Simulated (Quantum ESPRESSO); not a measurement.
## Aluminum: vibrational entropy S against temperature, fitted and tested on a withheld row

System: Aluminum, 1 Al in the cell, space group Fm-3m. Cell as run: a = 2.854, b = 2.854, c = 2.854 Å, angles 60.0, 60.0, 60.0°, 1 atoms. From the study “Aluminum (Fm-3m): from the cell to the phonon bands”.

Method: DFT PBE, scalar-relativistic, plane waves, PseudoDojo norm-conserving pseudopotentials (Quantum ESPRESSO 7.5). Settings shared by all rows: cutoff 44 Ry, 16×16×16 k-mesh, Marzari-Vanderbilt occupations, smearing width 0.02 Ry, 4×4×4 q-mesh, acoustic sum rule “simple”, DOS mesh 19×19×19. These are harmonic frequencies at zero temperature: anharmonic shifts and linewidths and thermal expansion are left out.

Harmonic thermodynamic functions per atom, summed over the density of states scaled to three modes an atom; melting is ignored.

Results; the value marked ? is withheld:

```tsv
temperature (K)	vibrational entropy S (J/mol-atom/K)
0	0.00
50	1.12
100	6.49
200	18.24
300	27.07
400	33.77
500	39.11
600	43.54
700	?
800	50.59
900	53.49
1000	56.10
```

**Question.** Choose a law, fit it, and give the withheld vibrational entropy S (temperature = 700 K).

**Law.** At high temperature the harmonic entropy is S = 3R [ln(T/θ₀) + 1] + b/T², with kθ₀ the geometric mean of ħω, so S − 3R ln T is a straight line in 1/T² (3R = 24.943 J/(mol K), T in K). Only rows from 300 K up are used. In symbols, S − 3R ln T = c0 + c1 (10⁴/T²), with vibrational entropy S in J/mol-atom/K.

**Fit.** Least squares on 7 rows: the means are 0.0399084 for 10⁴/T² and -115.906 for S − 3R ln T; the sums about the means are Sxx = 0.00797109 and Sxy = 0.0791239. So c1 = Sxy/Sxx = 9.9264 and c0 = -115.906 − c1 × 0.0399084 = -116.302.

```tsv
temperature (K)	10⁴/T²	S − 3R ln T	computed	fit	computed − fit
300	0.11111	-115.2017	27.07	27.073	-0.003
400	0.0625	-115.6775	33.77	33.766	0.004
500	0.04	-115.9035	39.11	39.109	0.001
600	0.027778	-116.0212	43.54	43.535	0.005
800	0.015625	-116.1469	50.59	50.590	0.000
900	0.012346	-116.1849	53.49	53.495	-0.005
1000	0.01	-116.2029	56.10	56.100	0.000
```

The intercept is 3R (1 − ln θ₀), so θ₀ = exp(1 − c0/3R) = 288 K, or 200 cm⁻¹.

**Prediction.** At temperature = 700 K, 10⁴/T² = 0.020408, the fit gives S − 3R ln T = -116.0994, so the law predicts 47.307 J/mol-atom/K. The computed value is 47.31 J/mol-atom/K, within one unit of its last digit of the prediction. The row lies between fitted rows, so this is an interpolation.

Measured cost of this study's runs, whether or not they are used above (PBE, Al, 1 atom, k-mesh 16×16×16, cutoff 44 Ry), on shared hosts:

| program | run | q-mesh | hardware | wall time |
| --- | --- | --- | --- | --- |
| Quantum ESPRESSO's pw.x | SCF | – | 4 MPI ranks of Intel Xeon Platinum 8375C at 2.90GHz (Ice Lake) | 2.5 s |
| Quantum ESPRESSO's ph.x | phonons by linear response | 4×4×4 | 4 MPI ranks of Intel Xeon Platinum 8375C at 2.90GHz (Ice Lake) | 3.9 min |
| Quantum ESPRESSO's matdyn.x | phonon density of states | 4×4×4 | 1 thread of Intel Xeon Platinum 8375C at 2.90GHz (Ice Lake) | 3.3 s |

Each time is that of one step. Some steps read the files of earlier runs, which need not all be listed here.

[Host names and launcher messages were left out of these logs when they were recorded.]

[Logs are printed without paths, hosts, clocks, repeated set-up lines and the standing remarks that a program may print on its own settings, such as how far it seeks lower states.]

[Hosts, paths, dates, database ids (printed as entryN), source tags and the programs' standing remarks are cut or masked in the printed files.]
